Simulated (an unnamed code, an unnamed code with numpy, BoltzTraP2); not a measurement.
**What limits the mobility in MoS2**

Estimate the carrier mobilities of MoS2 from masses, dielectric constants, phonons and deformation potentials. The cell was relaxed beforehand at this level; its volume lies 1.1 % over that of the starting entry.

Program: the unnamed code. Level of theory: DFT PBEsol, scalar-relativistic, plane waves, PAW. Results are calculated unless marked as measured.

### Step 1. The structure

Symmetry: R3m, No. 160, trigonal system. The conventional cell has a = 3.143 Å, b = 3.143 Å, c = 18.846 Å, α = 90.00°, β = 90.00°, γ = 120.00°. Nearest to Mo lie 6 S at 2.39 Å. S has 3 Mo at 2.39 Å nearest. Nearest to S lie 3 Mo at 2.39 Å. Farther neighbours and most contacts between anions are not listed.

### Step 2. Tight relaxation

The runs that follow take small differences, which need a base closer to rest than an ordinary relaxation gives.

Contents of input.yaml:

```yaml
crystal:
  lattice:
    - [1.5715565282, 0.9073384144, 6.2818355385]
    - [-1.5715565282, 0.9073384144, 6.2818355385]
    - [0.0, -1.8146773395, 6.2818354647]
  atoms:
    - { symbol: Mo, position: [1.0001015366, 0.0001015366, 0.0001015366] }
    - { symbol: S, position: [0.2507718236, 0.2507718236, 0.2507718236] }
    - { symbol: S, position: [0.4161266398, 0.4161266398, 0.4161266398] }
kpoints:
  mp_grid: { grid: [12, 12, 12] }
hamiltonian:
  xc: pbesol
scf:
  occupations: { method: fixed }
output:
  forces: true
  stress: true
  eigenvalues: true
  write_density: true
  write_potential: true
  elf: true
  volumetric_format: npy
relax:
  adjacent_minimum: "off"
  f_tol: 0.001
  max_steps: 60
  cell: { stress_tol: 0.01 }
```

Command:

```
dft run input.yaml --threads 2 --pin off --max-ram 5120MiB --backend cpu --events-out ev --progress --plain --runs-dir out
```

Numbers of over 12 decimals in the logs are rounded to 6 here.

What it wrote:

```text
[...]
F+E_penalty+E_count = -6670.16797990 eV   max|allowed force component| = 2.323e-4 eV/Å   (the final SCF, on the basis selected at the relaxed cell)
  cell:  # Å, volume = 53.7449 Å³
    - [1.571557, 0.907338, 6.281836]
    - [-1.571557, 0.907338, 6.281836]
    - [0.0, -1.814677, 6.281835]
  atoms:
    - { symbol: Mo, position: [1.0001015366, 0.000101537, 0.000101537] }
    - { symbol: S, position: [0.2507718236, 0.2507718236, 0.250772] }
    - { symbol: S, position: [0.416127, 0.416127, 0.416127] }
[key lines of the parts left out:]
SCF converged after 7 iterations
Free energy (F): -6670.167980 eV
Fermi energy:    10.678190 eV
P = ⅓ Tr σ = 0.0018 GPa (0.018 kbar)
```

The job ended after 17 s (2 threads of Intel Xeon Platinum 8375C at 2.90GHz (Ice Lake), shared host; peak memory 0.56 GiB).

Little changed from the start: no atom moved by 0.005 Å and no cell edge by 0.1 %.

This step gave:

```yaml
free_energy: -6670.1680 eV
pressure: 0.001816 GPa
energy_per_atom: -2223.3893 eV
volume_per_atom: 17.91 Å³
vbm_k: -0.5, -0.5, -0.5
cbm_k: 0, 0.1667, -0.1667
gap_on_the_ground_state_mesh: 1.005 eV
direct_gap_on_the_ground_state_mesh: 1.795 eV
```

### Step 3. Curvature at the band edges

The curvature is taken from levels at small steps around each extremum, in 13 directions and at two step lengths.

Contents of input.yaml:

```yaml
crystal:
  lattice:
    - [1.5715565282, 0.9073384143, 6.2818355385]
    - [-1.5715565282, 0.9073384143, 6.2818355385]
    - [0.0, -1.8146773395, 6.2818354647]
  atoms:
    - { symbol: Mo, position: [1.0001015366, 0.0001015366, 0.0001015366] }
    - { symbol: S, position: [0.2507718236, 0.2507718236, 0.2507718236] }
    - { symbol: S, position: [0.4161266398, 0.4161266398, 0.4161266398] }
kpoints:
  mp_grid: { grid: [12, 12, 12] }
hamiltonian:
  xc: pbesol
scf:
  occupations: { method: gaussian, width: 0.01 }
  n_extra_bands: 9
output:
  eigenvalues: true
  eigenstates:
    kpoints:
      - [0.0, 0.180064107, -0.180064107]
      - [0.002000968, 0.178063139, -0.180064107]
      - [0.001155259, 0.181219366, -0.182374626]
      - [0.007998281, 0.188062388, -0.172065825]
      - [0.00223179, 0.1794661, -0.18169789]
      - [0.000598006, 0.177832317, -0.178430323]
      - [0.007070537, 0.184304848, -0.174408468]
      - [-0.004240741, 0.17299357, -0.185719746]
      [... 151 more points cut here ...]
checkpoint:
  read: start.run
  write: ck
  compress: false
  write_wavefunctions: false
  write_every: 100000
```

What it wrote:

```text
Warning: checkpoint.read: basis.xc_grid differs: saved 2, current 1 (points along each axis for each point of the dense box; where the key is left out runs that use forces, runs that use the stress, dielectric runs by a finite field, finite-displacement phonons, runs of phonons.displacement_patterns under a GGA or a meta-GGA, phonons by method: dfpt, dielectric runs by the response, runs on support functions, runs on [...]
[...]
--- Band table (eV; the first three rows and the last of 189) ---
  k-point 0: bands = [... 9 lower, 8.5815, 8.5815, 9.3567, 9.5218, 12.9010, 12.9010, 13.2694, 13.2694, ... 5 higher]
  k-point 1: bands = [... 9 lower, 8.1228, 8.4069, 9.4555, 9.6603, 12.8026, 12.8986, 13.0759, 13.1599, ... 5 higher]
  k-point 2: bands = [... 9 lower, 7.8798, 7.9984, 9.3929, 9.6177, 12.2406, 12.8706, 12.9113, 13.5006, ... 5 higher]
  k-point 188: bands = [... 9 lower, 7.4309, 8.6026, 8.6026, 10.6782, 12.9761, 12.9761, 13.1643, 13.1643, ... 5 higher]
[key lines of the parts left out:]
SCF converged after 3 iterations
Free energy (F): -6670.168018 eV
Fermi energy:    11.180421 eV
```

Elapsed: 14 s, on 2 threads; peak memory 0.55 GiB.

Numbers from this step:

* gap: 0.9871 eV
* least direct gap at the extrema: 2.298 eV

Principal masses from central differences at 0.008 and 0.03 1/Å; none where several bands meet, where no mass tensor could be fitted or where the gap at the point is too small for a parabola; further search points (duplicates, points on the flank of a listed extremum, points without a mass tensor) are left out. Band extrema:

| band | point | k1 | k2 | k3 | valleys in the zone | degeneracy | E - E_VBM (eV) | direct gap there (eV) | m1 (m_e) | m2 (m_e) | m3 (m_e) | DOS mass of one valley (m_e) | conductivity mass (m_e) | non-parabolicity (1/eV) |
| --- | --- | --- | --- | --- | --- | --- | --- | --- | --- | --- | --- | --- | --- | --- |
| conduction | (0,0.18,-0.18) | 0 | 0.1801 | -0.1801 | 6 | 1 | 0.9871 | 2.401 | 0.537 | 0.607 | 0.791 | 0.637 | 0.629 | - |
| valence | T | -0.5 | -0.5 | -0.5 | 1 | 1 | 0 | 2.298 | 0.818 | 0.846 | 0.846 | 0.837 | 0.837 | - |

The refined gap is 0.987 eV, 18 meV under the value on the ground-state mesh, which misses an extremum.

### Step 4. Deformation potentials

Levels of different cells share no zero. Differences between bands need none; single edges are taken against a deep semicore band.

This step: DFT PBEsol, scalar-relativistic, plane waves, PAW (unnamed code with numpy post-processing).

This step gave:

```yaml
modulus_for_uniform_scaling_voigt: 67.1 GPa
conduction_volume_potential: 3.519 eV, from the deepest semicore band
valence_volume_potential: 2.296 eV, from the deepest semicore band
longitudinal_constants: 225.1, 225.1, 17.7 GPa, along x, y and z of the run's Cartesian frame, ions relaxed
effective_acoustic_potentials: 3.43, 4.92 eV, electrons and holes, as the scattering model takes them: the volume part, with a shear part where a uniaxial potential or b and d were obtained; below cubic symmetry the r.m.s. over the strain directions that were run, each counted once
bulk_modulus: 16.9 GPa
volume_deformation_potential_of_the_gap: 1.223 eV, dE_gap/dlnV
pressure_coefficient_of_the_gap: -289.7 meV/GPa
```

Central differences at +-0.005; hydro per unit volume strain; mean over a degenerate set; potential at the nuclei: smooth potential under a Gaussian of 0.2 Å, mean over atoms; neither reference gives absolute potentials. Deformation, by row:

| strain | band | point | kx (Å⁻¹) | ky (Å⁻¹) | kz (Å⁻¹) | dE/d(strain), from the electrostatic potential at the nuclei (eV) | the same from the deepest semicore band (eV) | lowest branch less the mean (eV) | highest branch less the mean (eV) |
| --- | --- | --- | --- | --- | --- | --- | --- | --- | --- |
| hydro | conduction | (0,0.18,-0.18) | 0.36 | -0.623 | 0 | - | 3.519 | - | - |
| hydro | conduction | (0.16,-0.5,-0.16) | -1.329 | 0.006 | 0.167 | - | -3.335 | - | - |
| hydro | valence | T | 0 | 0 | -0.5 | - | 2.296 | - | - |
| xx | conduction | (0,0.18,-0.18) | 0.36 | -0.623 | 0 | - | 4.518 | - | - |
| xx | conduction | (0,0.18,-0.18) | -0.72 | 0 | 0 | - | 5.09 | - | - |
| xx | conduction | (0.16,-0.5,-0.16) | -1.329 | 0.006 | 0.167 | - | -5.128 | - | - |
| xx | conduction | (0.16,-0.5,-0.16) | -0.659 | 1.154 | -0.167 | - | -5.111 | - | - |
| xx | valence | T | 0 | 0 | -0.5 | - | 5.55 | - | - |
| zz | conduction | (0,0.18,-0.18) | 0.36 | -0.623 | 0 | - | 1.162 | - | - |
| zz | conduction | (0.16,-0.5,-0.16) | -1.329 | 0.006 | 0.167 | - | 0.213 | - | - |
| zz | valence | T | 0 | 0 | -0.5 | - | -4.191 | - | - |

One per cent more volume, by uniform scaling, moves the gap of 0.99 eV by +12 meV.

### Step 5. Zone-centre phonons and dielectric response

Polar scattering is set by the two dielectric constants and the longitudinal optical modes, which linear response at the zone centre gives.

This step: DFT PBEsol, scalar-relativistic, plane waves, PAW (unnamed code).

input.yaml, the sections that differ from step 3:

```yaml
scf:
  occupations: { method: fixed }
output:
  eigenvalues: true
phonons:
  method: dfpt
  dielectric: true
  rigid_motions: translations
# crystal, kpoints, hamiltonian: as in step 3
# checkpoint: removed
```

What it wrote:

```text
[...]
Crystal: 3 atoms, lattice volume = 53.745 Å³
Basis set: ecut = 420 eV, 1029 PW (Γ), exchange–correlation on 90×90×90 points (8 copies of the dense FFT grid, shifted against one another)
Bands: 17, of which v1, the nominal top of the filled ones, is band 13 counted from 1 (12 counted from 0)
Symmetry: 6 space group operations
k-points: 476 of 1728 (irreducible under 2 space group operations, time reversal used)
[...]
optical modes at Γ + LO–TO along q̂ = [1.0000, 0.0000, 0.0000]:
      ω (cm⁻¹)  modes    IR ((D/Å)²/amu)
[...]
optical modes at Γ + LO–TO along q̂ = [0.0000, 1.0000, 0.0000]:
      ω (cm⁻¹)  modes    IR ((D/Å)²/amu)
[...]
optical modes at Γ + LO–TO along q̂ = [0.0000, 0.0000, 1.0000]:
      ω (cm⁻¹)  modes    IR ((D/Å)²/amu)
        286.51      2             0.0001
        384.67      2             1.4699
        406.96      1             0.0009
        469.44      1             0.2410
[key lines of the parts left out:]
SCF converged after 10 iterations
Free energy (F): -6670.167980 eV
Fermi energy:    10.678191 eV
```

Run time: 6.2 min. Hardware: 2 threads; peak memory 1.9 GiB.

Numbers from this step:

```
point group : 3m
```

ε∞:

```
14.83  0.00  0.00
 0.00 14.83  0.00
 0.00  0.00  6.10
```

ε₀ (ions relaxed, fixed cell):

```
15.03  0.00  0.00
 0.00 15.03  0.00
 0.00  0.00  6.14
```

Born charge (rows field, columns displacement) (e), principal values of the symmetric part by kind of site:

| atom | atoms with these values | low | middle | high | mean |
| --- | --- | --- | --- | --- | --- |
| Mo1 | 1 | -1.11 | -1.11 | -0.63 | -0.95 |
| S2 | 1 | 0.35 | 0.56 | 0.56 | 0.49 |
| S3 | 1 | 0.29 | 0.55 | 0.55 | 0.46 |

In full for S2:

```
0.56 0.00 0.00
0.00 0.56 0.00
0.00 0.00 0.35
```

Transverse modes. Infrared lines, with heights relative to the strongest:

| position (cm⁻¹) | label | IR intensity ((D/A)^2/amu), degenerate modes summed, relative |
| --- | --- | --- |
| 286 | E | 0.0 |
| 385 | E | 100 |
| 407 | A1 | 0.1 |
| 468 | A1 | 16 |

No LO-TO term; unit eigenvectors of the mass-weighted matrix. The modes at Γ (shares of kinetic energy by element, %):

| mode | frequency (cm⁻¹) | symmetry | Mo % | S % |
| --- | --- | --- | --- | --- |
| 1 | 0.0 | - | 60 | 40 |
| 2 | 0.0 | - | 60 | 40 |
| 3 | 0.0 | - | 60 | 40 |
| 4 | 286.5 | E | 0 | 100 |
| 5 | 286.5 | E | 0 | 100 |
| 6 | 384.7 | E | 40 | 60 |
| 7 | 384.7 | E | 40 | 60 |
| 8 | 406.9 | A1 | 0 | 100 |
| 9 | 467.8 | A1 | 40 | 60 |

Displacements in mode 5 (286.5 cm⁻¹), the largest set to 1:
```
Mo1  0.00  0.00  0.00
S2   0.15  1.00  0.00
S3  -0.15 -1.00  0.00
```

Displacements in mode 9 (467.8 cm⁻¹), the largest set to 1:
```
Mo1  0.00  0.00  0.66
S2   0.00  0.00 -1.00
S3   0.00  0.00 -0.97
```

The ions add only 0.15 to the dielectric constant, as the Born charges are small.

### Step 6. Polaron and mobility models

The masses and dielectric data now enter closed formulas: Feynman's polaron for polar coupling, and, with the potentials and the stiffness, relaxation times for acoustic, polar and impurity scattering.

This step: DFT PBEsol, scalar-relativistic, plane waves, PAW (unnamed code with numpy post-processing).

Numbers from this step:

```
electron hydrogenic level          : 58.7 meV, effective-mass donor or acceptor, conductivity mass and static constant
electron bohr radius               : 10.2 Å
hole hydrogenic level              : 78.1 meV, effective-mass donor or acceptor, conductivity mass and static constant
hole bohr radius                   : 7.63 Å
Fröhlich estimate of the gap shift : -1.5 meV, zero-point, weak-coupling estimate
Wannier exciton binding            : 34.3, 33.5 meV, with eps_inf and with eps_static
```

Parabolic valleys; elastic rates added, polar scattering with in-scattering (Rode's ladder). Electrons at 300 K, model:

| n = N_ionised (cm^-3) | mobility (cm²/Vs) | \|S\| (uV/K) | conductivity (S/cm) | power factor (uW/cm K²) |
| --- | --- | --- | --- | --- |
| 1.00e15 | 1790 | 1141 | 0.288 | 0.374 |
| 1.00e16 | 1550 | 955 | 2.48 | 2.26 |
| 1.00e17 | 1000 | 786 | 16 | 9.91 |
| 1.00e18 | 447 | 630 | 71.6 | 28.4 |
| 1.00e19 | 181 | 444 | 290 | 57.2 |
| 1.00e20 | 128 | 215 | 2050 | 95.1 |

Parabolic valleys; elastic rates added, polar scattering with in-scattering (Rode's ladder). Holes at 300 K, model:

| n = N_ionised (cm^-3) | mobility (cm²/Vs) | \|S\| (uV/K) | conductivity (S/cm) | power factor (uW/cm K²) |
| --- | --- | --- | --- | --- |
| 1.00e15 | 531 | 1022 | 0.0851 | 0.0889 |
| 1.00e16 | 496 | 831 | 0.794 | 0.548 |
| 1.00e17 | 390 | 652 | 6.25 | 2.66 |
| 1.00e18 | 226 | 488 | 36.2 | 8.62 |
| 1.00e19 | 107 | 315 | 171 | 17 |
| 1.00e20 | 53.7 | 135 | 861 | 15.6 |

Isotropic Froehlich model, one effective LO mode; binding, v, w, mass and radius near 0 K, while the mobility takes v and w at 300 K. Polarons, by row:

| carrier | Froehlich alpha | alpha hw (meV) | Feynman binding energy (meV) | v | w | model mass v²/w² (band masses) | radius (Å) | Hellwarth mobility at 300 K (cm²/Vs) |
| --- | --- | --- | --- | --- | --- | --- | --- | --- |
| electron | 0.0132 | 0.677 | 0.68 | 2.95 | 2.94 | 1 | 243 | 4940 |
| hole | 0.0151 | 0.777 | 0.78 | 2.95 | 2.94 | 1 | 198 | 3230 |

300 K, model. Mobility against carriers; values in cm²/Vs:

| carriers (cm^-3) | electron, mobility | hole, mobility |
| --- | --- | --- |
| 1.0e15 | 1790 | 531 |
| 1.0e16 | 1550 | 496 |
| 1.0e17 | 1000 | 390 |
| 1.0e18 | 447 | 226 |
| 1.0e19 | 181 | 107 |
| 1.0e20 | 128 | 53.7 |

Models at n = N_ionised = 1e16 cm^-3; no intervalley or optical deformation scattering. Table of electron mobility by temperature; values in cm²/Vs:

| temperature (K) | Hellwarth polaron | acoustic | polar optical | impurity | total |
| --- | --- | --- | --- | --- | --- |
| 100 | 1.2e5 | 13200 | 6.2e5 | 10100 | 4130 |
| 150 | 22900 | 7170 | 79600 | 16400 | 3340 |
| 200 | 10500 | 4650 | 26400 | 23200 | 2530 |
| 300 | 4940 | 2530 | 8080 | 38400 | 1550 |
| 400 | 3380 | 1650 | 4410 | 55300 | 1060 |
| 500 | 2670 | 1180 | 3110 | 73500 | 790 |
| 700 | 1990 | 711 | 2130 | 1.1e5 | 505 |

Models at n = N_ionised = 1e16 cm^-3; no intervalley or optical deformation scattering. Hole mobility against temperature; values in cm²/Vs:

| temperature (K) | Hellwarth polaron | acoustic | polar optical | impurity | total |
| --- | --- | --- | --- | --- | --- |
| 100 | 77900 | 3190 | 4.1e5 | 8330 | 1710 |
| 150 | 15000 | 1740 | 52300 | 13500 | 1190 |
| 200 | 6890 | 1130 | 17300 | 19300 | 852 |
| 300 | 3230 | 614 | 5310 | 32000 | 496 |
| 400 | 2210 | 399 | 2900 | 46200 | 331 |
| 500 | 1750 | 286 | 2040 | 61500 | 241 |
| 700 | 1300 | 172 | 1400 | 95100 | 149 |

Formulas: α = (e²/4πε₀ħ)(1/ε∞ − 1/ε₀)√(m/2ħω) with the density-of-states mass of one valley; Feynman's variational v and w at temperature (Ōsaka), with Hellwarth's mobility on the conductivity mass; acoustic rate ∝ D² kT g(E)/C; Brooks–Herring impurities; elastic rates added at each energy, and the polar term solved with its in-scattering on Rode's ladder of energies E ± ħω; hydrogenic level 13.6 eV · m/ε₀² on the conductivity mass. The relaxation-time rows were computed again from the same inputs, since a first pass had left out the in-scattering and read low.

The models took:

| Quantity | Value |
| --- | --- |
| masses from | DFT PBEsol, scalar-relativistic, plane waves, PAW  |
| coupling from | DFT PBEsol, scalar-relativistic, plane waves, PAW  |
| ε∞ | 11.92  |
| ε static | 12.07  |
| LO energy | 51.41 meV, effective (Hellwarth-Biaggio B) |
| longitudinal modulus | 156 GPa |
| potential reference | deepest semicore band  |
| electron DOS mass | 0.637 m_e, one valley and band |
| electron conductivity mass | 0.629 m_e |
| electron valleys or bands | 6  |
| electron deformation potential | 3.43 eV (0.5 at least) |
| hole DOS mass | 0.837 m_e, one valley and band |
| hole conductivity mass | 0.837 m_e |
| hole valleys or bands | 1  |
| hole deformation potential | 4.92 eV (0.5 at least) |

### Step 7. Results

```yaml
electron_polaron: α = 0.0132, binding 0.68 meV, Hellwarth mobility (polar modes) 4940 cm²/Vs at 300 K
hole_polaron: α = 0.0151, binding 0.78 meV, Hellwarth mobility (polar modes) 3230 cm²/Vs at 300 K
electron_mobility_model_300_k_1e17_cm_minus3: 1000 cm²/Vs
hole_mobility_model_300_k_1e17_cm_minus3: 390 cm²/Vs
electron_hydrogenic_level: 58.7 meV, effective-mass donor or acceptor, conductivity mass and static constant
electron_bohr_radius: 10.2 Å
hole_hydrogenic_level: 78.1 meV, effective-mass donor or acceptor, conductivity mass and static constant
hole_bohr_radius: 7.63 Å
froehlich_estimate_of_the_gap_shift: -1.5 meV, zero-point, weak-coupling estimate
wannier_exciton_binding: 34.3, 33.5 meV, with eps_inf and with eps_static
```

The relaxation-time mobilities include in-scattering, computed again from the inputs after a first pass without it. Both carriers couple weakly to the polar modes (α under 1), and a band picture holds. Two models stand side by side: the polaron model dresses the carrier and counts polar modes alone, while the relaxation-time model keeps the bare mass and adds acoustic and impurity scattering, so their mobilities need not agree. Hellwarth's formula also reads low where kT is well under the phonon energy, by about 3kT/2ħω. For electrons at 300 K and 1e16 cm⁻³ the acoustic scattering limits the model's mobility. For holes at 300 K and 1e16 cm⁻³ the acoustic scattering limits the model's mobility. The pressure coefficient in the table follows from the strain along each axis, since pressure strains this cell unevenly. These are closed-form models on parabolic, isotropic bands, good for trends. They leave out intervalley, optical deformation and piezoelectric scattering, so where polar coupling is weak the mobilities can be several times too high, for holes up to ten times. Semilocal functionals usually give gaps that are too small, and light masses that are too light along with them. Spin–orbit coupling is left out, which can shift and split bands of the heavier elements. If the crystal is layered, the relaxed spacing and all that follows from it lack the dispersion forces that bind the layers. Below cubic symmetry pressure strains the axes unequally, so the pressure coefficient is built from the potentials along the axes and differs from −a/B.

[Launcher and loader lines and one remark on files are left out of these logs.]

[Logs are printed without paths, hosts, clocks, repeated set-up lines and the standing remarks that a program may print on its own settings, such as how far it seeks lower states.]

[Hosts, paths, dates, database ids (printed as entryN), source tags and the programs' standing remarks are cut or masked in the printed files.]
